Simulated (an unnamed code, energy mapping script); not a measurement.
# FeBiO3 monolayer: energy mapping under LDA+U (0.9 eV)

Wanted: the magnetic order of FeBiO3 monolayer, its couplings and an estimate of its ordering temperature, by LDA+U (0.9 eV).

Method: LDA with U = 0.9 eV on Fe d, ortho-atomic projectors; plane waves, U on orthogonalised atomic orbitals unless named otherwise, collinear spin, no spin–orbit coupling, in the unnamed code.

## 1. Starting point

The cell holds 5 atoms: 1 Fe, 1 Bi and 3 O. Its edges and angles: a = 3.751 Å, b = 3.751 Å, c = 18.941 Å, α = 90.0°, β = 90.0°, γ = 90.0°. It derives from FeBiO3. one layer cut from the bulk crystal, unrelaxed, 15 A of vacuum. Vacuum lies along c.

Coordinates:

```cif
data_structure
_symmetry_space_group_name_H-M 'P 1'
_symmetry_Int_Tables_number 1
_cell_length_a 3.7514
_cell_length_b 3.7514
_cell_length_c 18.9409
_cell_angle_alpha 90.000
_cell_angle_beta 90.000
_cell_angle_gamma 90.000
_cell_volume 266.56
loop_
_atom_site_label
_atom_site_type_symbol
_atom_site_fract_x
_atom_site_fract_y
_atom_site_fract_z
_atom_site_occupancy
Fe1 Fe 0.00000 0.00000 0.50609 1
Bi2 Bi 0.50000 0.50000 0.39597 1
O3 O 0.00000 0.00000 0.60403 1
O4 O 0.50000 0.00000 0.46854 1
O5 O 0.00000 0.50000 0.46854 1
```

The cell comes from a database of computed structures, and need not be the one that the compound takes in experiment.

The U corrects the self-interaction that lets semilocal functionals spread d and f electrons too far. Its value here is typed, not computed.

## 2. Which atoms carry moments

One run in the crystal's own cell, under LDA with U = 3.6 eV on Fe d, ortho-atomic projectors, shows which elements keep a moment. Transition or f elements with 0.3 μB or more enter the spin model; moments induced on other atoms do not.

input.yaml

```yaml
crystal:
  lattice:
    - [3.751415, 0.0, 0.0]
    - [0.0, 3.751415, 0.0]
    - [0.0, 0.0, 18.940944]
  atoms:
    - { symbol: Fe, position: [0.0, 0.0, 0.506095], spin: 4.0 }
    - { symbol: Bi, position: [0.5, 0.5, 0.395968] }
    - { symbol: O, position: [0.0, 0.0, 0.604032] }
    - { symbol: O, position: [0.5, 0.0, 0.468545] }
    - { symbol: O, position: [0.0, 0.5, 0.468545] }
magnetization:
  spin_polarized: true
kpoints:
  mp_grid: { grid: [7, 7, 1] }
hamiltonian:
  xc: lda
  hubbard:
    sites: [{ species: Fe, l: d, u_eff: 3.6 }]
    projectors: ortho-atomic
scf:
  occupations: { method: fermi_dirac, width: 0.05 }
output:
  eigenvalues: true
```

The run is started by

```sh
$ dft run input.yaml --threads 4 --pin off --max-ram 8192MiB --backend cpu --events-out ev --progress --plain --runs-dir out
```

Numbers of over 12 decimals in the logs are rounded to 6 here.

Log:

```text
Engine: dft, aarch64-unknown-linux-gnu
Pseudopotentials: kind: paw
Pseudopotential: Fe, paw, valence charge 16, recommended cutoff 420 eV (normal), Fe.paw
Pseudopotential: Bi, paw, valence charge 15, recommended cutoff 420 eV (normal), Bi.paw
Pseudopotential: O, paw, valence charge 6, recommended cutoff 420 eV (normal), O.paw
Functional definition: SPW92
  exchange = slater_x
  correlation = pw_c
Crystal: 5 atoms, lattice volume = 266.558 Å³
Basis set: ecut = 420 eV, 5199 PW (Γ)
Bands: 32, of which v1, the nominal top of the filled ones, is band 25 counted from 1 (24 counted from 0)
Symmetry: 8 space group operations
Space group: P4mm (ITA 99), of the structure as read, at distance tolerance 6.4e-5 Å
Magnetic group: BNS 99.163 (UNI 823), of the structure as read, at distance tolerance 6.4e-5 Å
k-points: 10 of 49
Non-local potential: Fe, projectors of the file, l = 0: 3, l = 1: 2, l = 2: 3, l = 3: 1
Non-local potential: Bi, projectors of the file, l = 0: 2, l = 1: 2, l = 2: 2, l = 3: 2
Non-local potential: O, projectors of the file, l = 0: 2, l = 1: 2, l = 2: 1
PAW form: soft (Blöchl's): semilocal exchange-correlation on the pseudo side does not see the compensation charge
PAW frozen core: Fe, regenerated for the run's functional, and the local potential with it (the file was generated under x = pbe(κ = 0.804, μ = 0.219515), c = pbe(β = 0.066725))
PAW frozen core: Bi, regenerated for the run's functional, and the local potential with it (the file was generated under x = pbe(κ = 0.804, μ = 0.219515), c = pbe(β = 0.066725))
PAW frozen core: O, regenerated for the run's functional, and the local potential with it (the file was generated under x = pbe(κ = 0.804, μ = 0.219515), c = pbe(β = 0.066725))
PAW one-centre angular grid: Fe, 590 points (default); XC on 64 Gauss nodes
PAW one-centre angular grid: Bi, 590 points (default); XC on 64 Gauss nodes
PAW one-centre angular grid: O, 110 points (default); XC on 64 Gauss nodes
Initial density: superposition of atomic densities (neutral atoms: chi_scale 0, normalization atom)
Starting moments: Σ|m| = 4 μB on 1 of 5 sites
Initial wavefunctions: pseudopotential atomic-orbital guess
Functional: x = slater, c = lda
SCF iter   1: F=—  HF=-18171.925028 eV  |F-HF|=—  |Δ(HF+E_count)|=         —  Δρ=5.44e-2 (↑4.73e-2 ↓5.44e-2)  dr2=5.09e1  dr2_m=1.12e0  M=5.000 μB ∫|m|=5.007 μB  β_m=1.00  ethr=3.10e-3  ⟨swp⟩=8.5  Hψ=3028  notcnv=0
preconditioner: auto → Resta (q_TF=auto, 2.057 Å⁻¹)  ε∞=1.9  [insulator: Δε(μ)=2.507 eV  Ē_g=15.080 eV  σ=0.050 eV  W_gap=1.00  n_scr=40 (ndim 8)  ℏωp=14.6 eV  f_vac=0.649  D(μ)=0.00/eV (n_scr^D=0)  ε∞_Penn≈1.9  vacuum switching on, ρ_ref=1.6e-2 e/Å³]
[...]
SCF iter  40: F=-18163.608934 eV  HF=-18163.608934 eV  |F-HF|=4.18e-10  |Δ(HF+E_count)|=   3.54e-8  Δρ=3.05e-7 (↑3.05e-7 ↓1.82e-7)  dr2=8.07e-10  dr2_m=8.89e-11  M=3.979 μB ∫|m|=4.381 μB  β_m=1.00  ethr=9.95e-12  ⟨swp⟩=1.1  Hψ=1868  notcnv=0  κ⁻¹=3.5e-6(r=3)
iter 41 met the thresholds in force, and the SCF goes on: an eigenvalue changes by 1.84 meV, over its tolerance of 1.00 meV (output.eigenvalues, Limitations)
SCF iter  41: F=-18163.608934 eV  HF=-18163.608934 eV  |F-HF|=4.91e-10  |Δ(HF+E_count)|=  1.56e-10  Δρ=2.40e-7 (↑2.40e-7 ↓2.33e-7)  dr2=7.57e-10  dr2_m=2.39e-11  M=3.979 μB ∫|m|=4.381 μB  β_m=1.00  ethr=1.65e-12  ⟨swp⟩=1.1  Hψ=1750  notcnv=0  κ⁻¹=1.7e-6(r=4)
SCF iter  42: F=-18163.608934 eV  HF=-18163.608934 eV  |F-HF|=2.40e-10  |Δ(HF+E_count)|=  8.00e-11  Δρ=2.49e-7 (↑2.23e-7 ↓2.49e-7)  dr2=4.73e-10  dr2_m=3.79e-11  M=3.979 μB ∫|m|=4.381 μB  ethr=1.54e-12  ⟨swp⟩=1.0  Hψ=1555  notcnv=0
SCF 1 converged in 42 iterations: F = -18163.608934 eV  dr2 = 4.73e-10
[...]
SCF converged after 42 iterations
an eigenvalue changed by more than its tolerance at an iteration that met the thresholds in force, so the SCF went on 4 times, its first undamped step at iteration 37: the last check found none over its tolerance
Magnetization: 3.9791 μB (26.4896 up, 22.5104 down)
Absolute magnetization: 4.3874 μB (∫|ρ↑−ρ↓|, with the PAW one-centre terms)
Spin contamination: 0.5999 ħ² per cell (⟨S²⟩ above its minimum at these occupations)
Per-site moments (μB) at R_I (Å): [(3.360265, 0.765195), (-0.011845, 0.959275), (0.143027, 0.765195), (0.041777, 0.827485), (0.041777, 0.827485)]
Free energy (F): -18163.608934 eV
Harris-Foulkes:  -18163.608934 eV  (|F-HF|=2.40e-10)
Internal energy: -18163.566650 eV  (E = F + TS)
E sigma→0 (E₀):  -18163.587792 eV
Entropy (-TS):   -0.042284 eV (-8.457 meV/atom)
Fermi energy:    -1.808915 eV
--- Per-component energies (eV) ---
  E_band       = -1045.148847
  E_kinetic    = 1152.338161
  E_local      = -34211.482032  (includes V_loc(G=0)·N_el)
  E_nonlocal   = 945.374190
  E_hartree    = 16168.090976
  E_xc         = -476.156712
  E_vxc        = -564.216054  (∫ρ·V_xc dr)
  E_hubbard    = 1.745499  (on-site DFT+U / exact-exchange correction)
  E_vhub       = -7.589260  (the Hubbard potential's part of the band-sum identity)
  E_paw        = -12098.724138  (= ΣΔE_a)
  E_vpaw       = -695.762811  (= ΣTr[D̂ρ^β])
  E_aug_tail   = 0.007447  (compensation charges beyond the density's cutoff)
  E_ewald      = 10354.552544
  E_core_change = 0.687415  (= ΣΔE_core)
  E_smearing   = -0.042284  (= −TS)
  E_closure    = -0.000000  (closes the sum)
  Σ components = -18163.608934   (vs F -18163.608934, Δ=0.00e0)
--- Band table (eV; the first three rows and the last of 20) ---
  k-point 0 ↑: bands = [... 21 lower, -4.3551, -4.3551, -3.8594, -2.4400, -1.7444, -1.7444, -1.5118, 0.8191, ... 3 higher]
  k-point 1 ↑: bands = [... 21 lower, -5.0174, -4.4218, -3.8088, -2.2069, -1.8788, -1.7356, -1.3334, -0.0554, ... 3 higher]
  k-point 2 ↑: bands = [... 21 lower, -5.3923, -4.6025, -4.2640, -2.1608, -2.1070, -1.7169, -1.2985, -0.2648, ... 3 higher]
  k-point 9 ↓: bands = [... 21 lower, -3.0069, -1.3898, -1.1949, -0.4232, -0.3118, -0.2947, -0.2036, 1.2586, ... 3 higher]
Occupation matrices written to <dir>
```

The job ended after 15 s (4 threads of Arm Neoverse V2, shared host; peak memory 0.6 GiB; 55 s of CPU time).

Reading the cycles: dr2 is the Hartree energy of the density residual (eV), the measure of convergence; HF is the Harris–Foulkes estimate of the energy, which meets the free energy F at convergence.

Spin moment in the sphere by atom:

```
atom  spin moment in the sphere (μB)
 Fe1                            3.36
 Bi2                           -0.01
  O3                            0.14
  O4                            0.04
  O5                            0.04
```

The run ends ferromagnetic; Fe carries the moments.

## 3. Seed run in the crystal's own cell

A corrected shell can settle in several orbital fillings. One parallel run, with an occupation width a fifth wider than the orders use, therefore is to supply the occupation matrices. All orders start from them.

input.yaml, the sections that differ from step 2:

```yaml
kpoints:
  mp_grid: { grid: [10, 10, 1] }
hamiltonian:
  xc: lda
  hubbard:
    sites: [{ species: Fe, l: d, u_eff: 0.9 }]
    projectors: ortho-atomic
scf:
  occupations: { method: fermi_dirac, width: 0.06 }
# crystal, magnetization, output: as in step 2
```

Log:

```text
[...]
Crystal: 5 atoms, lattice volume = 266.558 Å³
Basis set: ecut = 420 eV, 5199 PW (Γ)
Bands: 32, of which v1, the nominal top of the filled ones, is band 25 counted from 1 (24 counted from 0)
Symmetry: 8 space group operations
[...]
k-points: 21 of 100
[...]
Starting moments: Σ|m| = 4 μB on 1 of 5 sites
[...]
SCF iter   1: F=—  HF=-18172.706820 eV  |F-HF|=—  |Δ(HF+E_count)|=         —  Δρ=5.00e-2 (↑4.71e-2 ↓5.00e-2)  dr2=4.86e1  dr2_m=9.42e-1  M=5.000 μB ∫|m|=5.007 μB  β_m=1.00  ethr=3.10e-3  ⟨swp⟩=8.4  Hψ=6305  notcnv=0
[...]
SCF iter  13: F=—  HF=-18165.080014 eV  |F-HF|=—  |Δ(HF+E_count)|=   4.69e-3  Δρ=2.58e-3 (↑2.58e-3 ↓1.61e-3)  dr2=1.95e-2  dr2_m=9.61e-3  M=4.045 μB ∫|m|=4.190 μB  β_m=0.30  ethr=8.84e-6  ⟨swp⟩=1.5  Hψ=1593  notcnv=0  defer=24
[...]
spin-set hold released at iteration 13 (site moments contracting): the magnetisation degrees of freedom join the quasi-Newton model from the next iteration; the mixer history was flushed
SCF iter  14: F=—  HF=-18165.135295 eV  |F-HF|=—  |Δ(HF+E_count)|=   5.53e-2  Δρ=1.07e-2 (↑1.05e-2 ↓1.07e-2)  dr2=2.07e0  dr2_m=1.19e-1  M=3.553 μB ∫|m|=3.911 μB  β_m=0.06  ethr=8.84e-6  ⟨swp⟩=3.0  Hψ=2189  notcnv=0  defer=24  recentre
[...]
SCF iter  32: F=-18165.091550 eV  HF=-18165.091550 eV  |F-HF|=2.69e-10  |Δ(HF+E_count)|=   2.24e-8  Δρ=1.48e-7 (↑1.48e-7 ↓1.34e-7)  dr2=3.06e-10  dr2_m=2.29e-11  M=4.026 μB ∫|m|=4.189 μB  ethr=2.58e-11  ⟨swp⟩=1.5  Hψ=3463  notcnv=0
SCF 1 converged in 32 iterations: F = -18165.091550 eV  dr2 = 3.06e-10
[...]
Symmetry: 4 space group operations
k-points: 36 of 100
[...]
Starting moments: Σ|m| = 4 μB on 1 of 5 sites; this step starts from the density that it was given
[...]
SCF 2 converged in 7 iterations: F = -18165.091550 eV  dr2 = 1.14e-9
k-points: 31 of 100
[...]
SCF 3 converged in 6 iterations: F = -18165.091550 eV  dr2 = 9.65e-9
[...]
SCF 4 converged in 8 iterations: F = -18165.091550 eV  dr2 = 1.86e-9
an SCF from another whole filling of 1 corrected shell (1 electron), with 4 of the crystal's symmetry operations given up (36 k-points in place of 21), reached no lower state that the run goes on to. This is no proof of a minimum. Whole fillings of corrected shells: 3 of 3 tried, 0 with no close
SCF converged after 32 iterations
Magnetization: 4.0260 μB (26.5130 up, 22.4870 down)
Absolute magnetization: 4.1931 μB (∫|ρ↑−ρ↓|, with the PAW one-centre terms)
[...]
Per-site moments (μB) at R_I (Å): [(2.875549, 0.765195), (0.00494814, 0.959275), (0.559704, 0.765195), (0.029622, 0.827485), (0.029622, 0.827485)]
Free energy (F): -18165.091550 eV
[...]
Internal energy: -18165.022409 eV  (E = F + TS)
E sigma→0 (E₀):  -18165.056979 eV
Entropy (-TS):   -0.069142 eV (-13.828 meV/atom)
Fermi energy:    -1.848579 eV
[...]
--- Band table (eV; the first three rows and the last of 42) ---
  k-point 0 ↑: bands = [... 21 lower, -3.9127, -3.9127, -3.0107, -2.3108, -1.8792, -1.8792, -1.2590, 0.8452, ... 3 higher]
  k-point 1 ↑: bands = [... 21 lower, -4.1689, -3.9201, -2.9959, -2.1329, -1.9510, -1.8761, -1.2235, 0.3063, ... 3 higher]
  k-point 2 ↑: bands = [... 21 lower, -4.6623, -3.9436, -3.1129, -2.1618, -1.8706, -1.8686, -1.1043, -0.3130, ... 3 higher]
  k-point 20 ↓: bands = [... 21 lower, -2.9408, -1.1630, -1.1630, -1.0522, -0.5871, -0.4507, -0.4507, 0.8013, ... 3 higher]
Occupation matrices written to <dir>
```

Elapsed: 3.2 min, on 4 threads; peak memory 1.5 GiB; 13 min of CPU time.

This step gave:

| Property | Result |
| --- | --- |
| final state | ferromagnetic |
| electrons in the corrected shells | 6.311 e |
| largest moment | 2.876 μB |

## 4. Run 1 (parallel; cell A, 10 atoms)

Each cell gets its own parallel run on the same mesh, so that most of the mesh error cancels in the differences.

input.yaml

```yaml
crystal:
  lattice:
    - [3.751415, 0.0, 0.0]
    - [0.0, 7.50283, 0.0]
    - [0.0, 0.0, 18.940944]
  atoms:
    - { symbol: Fe, position: [0.0, 0.0, 0.506095], spin: 4.0 }
    - { symbol: Fe, position: [0.0, 0.5, 0.506095], spin: 4.0 }
    - { symbol: Bi, position: [0.5, 0.25, 0.395968] }
    - { symbol: Bi, position: [0.5, 0.75, 0.395968] }
    - { symbol: O, position: [0.0, 0.0, 0.604032] }
    - { symbol: O, position: [0.0, 0.5, 0.604032] }
    - { symbol: O, position: [0.5, 0.0, 0.468545] }
    - { symbol: O, position: [0.5, 0.5, 0.468545] }
    - { symbol: O, position: [0.0, 0.25, 0.468545] }
    - { symbol: O, position: [0.0, 0.75, 0.468545] }
magnetization:
  spin_polarized: true
kpoints:
  mp_grid: { grid: [10, 5, 1] }
hamiltonian:
  xc: lda
  hubbard:
    sites:
      - { species: Fe, l: d, u_eff: 0.9 }
      - { site: 0, l: d, u_eff: 0.9, starting_ns: [{ spin: up, occupation_matrix: fe1_major }, { spin: down, occupation_matrix: fe1_minor }] }
      - { site: 1, l: d, u_eff: 0.9, starting_ns: [{ spin: up, occupation_matrix: fe1_major }, { spin: down, occupation_matrix: fe1_minor }] }
    projectors: ortho-atomic
    occupation_matrices:
      fe1_major:
        matrix:
          - [0.911, 0.0, 0.0, 0.0, 0.0]
          - [0.0, 0.962, 0.0, 0.0, 0.0]
          - [0.0, 0.0, 0.962, 0.0, 0.0]
          - [0.0, 0.0, 0.0, 0.89, 0.0]
          - [0.0, 0.0, 0.0, 0.0, 0.992]
      fe1_minor:
        matrix:
          - [0.383, 0.0, 0.0, 0.0, 0.0]
          - [0.0, 0.427, 0.0, 0.0, 0.0]
          - [0.0, 0.0, 0.427, 0.0, 0.0]
          - [0.0, 0.0, 0.0, 0.279, 0.0]
          - [0.0, 0.0, 0.0, 0.0, 0.078]
scf:
  occupations: { method: fermi_dirac, width: 0.05 }
output:
  eigenvalues: true
  write_density: true
  write_potential: true
  elf: true
  volumetric_format: npy
```

Log:

```text
[...]
Crystal: 10 atoms, lattice volume = 533.116 Å³
Basis set: ecut = 420 eV, 10443 PW (Γ)
Bands: 64, of which v1, the nominal top of the filled ones, is band 49 counted from 1 (48 counted from 0)
Symmetry: 8 space group operations
[...]
k-points: 18 of 50
[...]
Starting moments: Σ|m| = 8 μB on 2 of 10 sites
[...]
SCF iter   1: F=—  HF=-36345.219381 eV  |F-HF|=—  |Δ(HF+E_count)|=         —  Δρ=4.91e-2 (↑4.71e-2 ↓4.91e-2)  dr2=9.60e1  dr2_m=1.82e0  M=10.000 μB ∫|m|=10.013 μB  β_m=1.00  ethr=3.10e-3  ⟨swp⟩=8.2  Hψ=9365  notcnv=0  defer=22
[...]
SCF iter  36: F=-36330.160989 eV  HF=-36330.160989 eV  |F-HF|=4.29e-10  |Δ(HF+E_count)|=  5.89e-10  Δρ=1.50e-7 (↑8.06e-8 ↓1.50e-7)  dr2=3.94e-10  dr2_m=3.86e-11  M=8.094 μB ∫|m|=8.392 μB  ethr=2.82e-12  ⟨swp⟩=1.0  Hψ=5174  notcnv=0
SCF 1 converged in 36 iterations: F = -36330.160989 eV  dr2 = 3.94e-10
[...]
WARN: The output density's exchange-correlation potential varies sharply where the density is thin. Do not read a vacuum level from v_tot or v_xc, or from such a field of the output density. On a cell that repeats whose density bears no net charge and no dipole along the vacuum's axis use v_es (v_loc + v_h of the components); under efield.dipole_correction with no amplitude use v_es + v_field, which holds any externa [...]
SCF converged after 36 iterations
[...]
Magnetization: 8.0937 μB (53.0469 up, 44.9531 down)
Absolute magnetization: 8.4004 μB (∫|ρ↑−ρ↓|, with the PAW one-centre terms)
[...]
Per-site moments (μB) at R_I (Å): [(2.873126, 0.765195), (2.873126, 0.765195), (0.00642676, 0.959275), (0.00642676, 0.959275), (0.570310, 0.765195), (0.570310, 0.765195), (0.029741, 0.827485), (0.029741, 0.827485), (0.029741, 0.827485), (0.029741, 0.827485)]
Free energy (F): -36330.160989 eV
[...]
Internal energy: -36330.055340 eV  (E = F + TS)
E sigma→0 (E₀):  -36330.108165 eV
Entropy (-TS):   -0.105649 eV (-10.565 meV/atom)
Fermi energy:    -1.849392 eV
[...]
--- Specified on-site occupations, and those of the state reported ---
  electrons in the specified blocks: 12.6220 specified, 12.6240 found
  site 1 (l=d) ↓: largest change of an orbital's occupation 0.0037; electrons 1.5940 specified, 1.5957 found; spectral distance 0.0053
[...]
site 0 (l=d) ↑: largest change of an orbital's occupation 0.0011; electrons 4.7170 specified, 4.7163 found; spectral distance 0.0015
[...]
--- Band table (eV; the first three rows and the last of 36) ---
  k-point 0 ↑: bands = [... 45 lower, -3.9075, -3.9075, -3.0060, -2.5165, -2.3135, -2.1013, -1.8750, -1.8750, ... 11 higher]
  k-point 1 ↑: bands = [... 45 lower, -3.9149, -3.7974, -2.9915, -2.4879, -2.1336, -1.9976, -1.9470, -1.8718, ... 11 higher]
  k-point 2 ↑: bands = [... 45 lower, -3.9380, -3.4430, -3.1088, -2.3723, -2.1580, -1.8663, -1.8643, -1.8555, ... 11 higher]
  k-point 17 ↓: bands = [... 45 lower, -1.7681, -1.2960, -1.2431, -0.4432, -0.4343, -0.3619, -0.3590, -0.2735, ... 11 higher]
Occupation matrices written to <dir>
```

Run time: 99 s. Hardware: 4 threads; peak memory 2 GiB.

Spin moment in the sphere by atom:

```
atom  spin moment in the sphere (μB)
 Fe1                            2.87
 Fe2                            2.87
 Bi3                            0.01
 Bi4                            0.01
  O5                            0.57
  O6                            0.57
  O7                            0.03
  O8                            0.03
  O9                            0.03
 O10                            0.03
```

The run ends ferromagnetic.

Spin density in the cb plane at fractional x = 0.000, with atoms of Fe and O within 0.2 Å of it.

Values in e/Å³, 9 rows by 16 columns, each cell a mean:
```
0.0 0.0 0.0 0.0 0.0 0.0 0.0 0.4 1.1 0.2 0.1 0.0 0.0 0.0 0.0 0.0
0.0 0.0 0.0 0.0 0.0 0.0 0.0 0.0 0.0 0.0 0.0 0.0 0.0 0.0 0.0 0.0
0.0 0.0 0.0 0.0 0.0 0.0 0.0 0.0 0.0 0.0 0.0 0.0 0.0 0.0 0.0 0.0
0.0 0.0 0.0 0.0 0.0 0.0 0.0 0.2 0.4 0.1 0.0 0.0 0.0 0.0 0.0 0.0
0.0 0.0 0.0 0.0 0.0 0.0 0.0 0.7 2.5 0.4 0.1 0.0 0.0 0.0 0.0 0.0
0.0 0.0 0.0 0.0 0.0 0.0 0.0 0.1 0.1 0.0 0.0 0.0 0.0 0.0 0.0 0.0
0.0 0.0 0.0 0.0 0.0 0.0 0.0 0.0 0.0 0.0 0.0 0.0 0.0 0.0 0.0 0.0
0.0 0.0 0.0 0.0 0.0 0.0 0.0 0.0 0.0 0.0 0.0 0.0 0.0 0.0 0.0 0.0
0.0 0.0 0.0 0.0 0.0 0.0 0.0 0.6 1.9 0.3 0.1 0.0 0.0 0.0 0.0 0.0
```
Columns run along c (18.9 Å), rows up along b (7.5 Å). Atoms in or near the plane, at fractional coordinates: Fe at (0.51, 0.00), Fe at (0.51, 0.50), O at (0.60, 0.00), O at (0.60, 0.50), O at (0.47, 0.25), O at (0.47, 0.75).

ELF in the cb plane at fractional x = 0.000, with atoms of Fe and O within 0.2 Å of it. It is the smooth field of the valence electrons, not physical close to the nuclei.

Ten even steps from '0' (0.00) to '9' (0.83), each cell a mean:
```
00000000000001111001268538899620000000000000
00000000000000111012223227997410000000000000
00000000000000111127884113443100000000000000
00000000000000111159788300000000000000000000
00000000000000111159789300000000000000000000
00000000000000111137885112443100000000000000
00000000000000111012323227997310000000000000
00000000000001111001258538899620000000000000
00000000000001111001279638689620000000000000
00000000000001111001145428998510000000000000
00000000000000111114542125775200000000000000
00000000000000111148997201221000000000000000
00000000000000111159579400000000000000000000
00000000000000111148997201111000000000000000
00000000000000111114642125775200000000000000
00000000000001111001135428998510000000000000
00000000000001111001279638689620000000000000
```
Columns run along c (18.9 Å), rows up along b (7.5 Å). Atoms in or near the plane, at fractional coordinates: Fe at (0.51, 0.00), Fe at (0.51, 0.50), O at (0.60, 0.00), O at (0.60, 0.50), O at (0.47, 0.25), O at (0.47, 0.75).

(Part 1 of 3 ends here.)

[Logs and program files are shortened in this print: banners, set-up blocks, solver, clock and traceback lines can be left out without a mark of their own.]

[Logs are printed without paths, hosts, clocks, repeated set-up lines and the standing remarks that a program may print on its own settings, such as how far it seeks lower states.]

[Hosts, paths, dates, database ids (printed as entryN), source tags and the programs' standing remarks are cut or masked in the printed files.]

[Where a cell is said to come from a database of computed structures, the database is the Materials Project.]
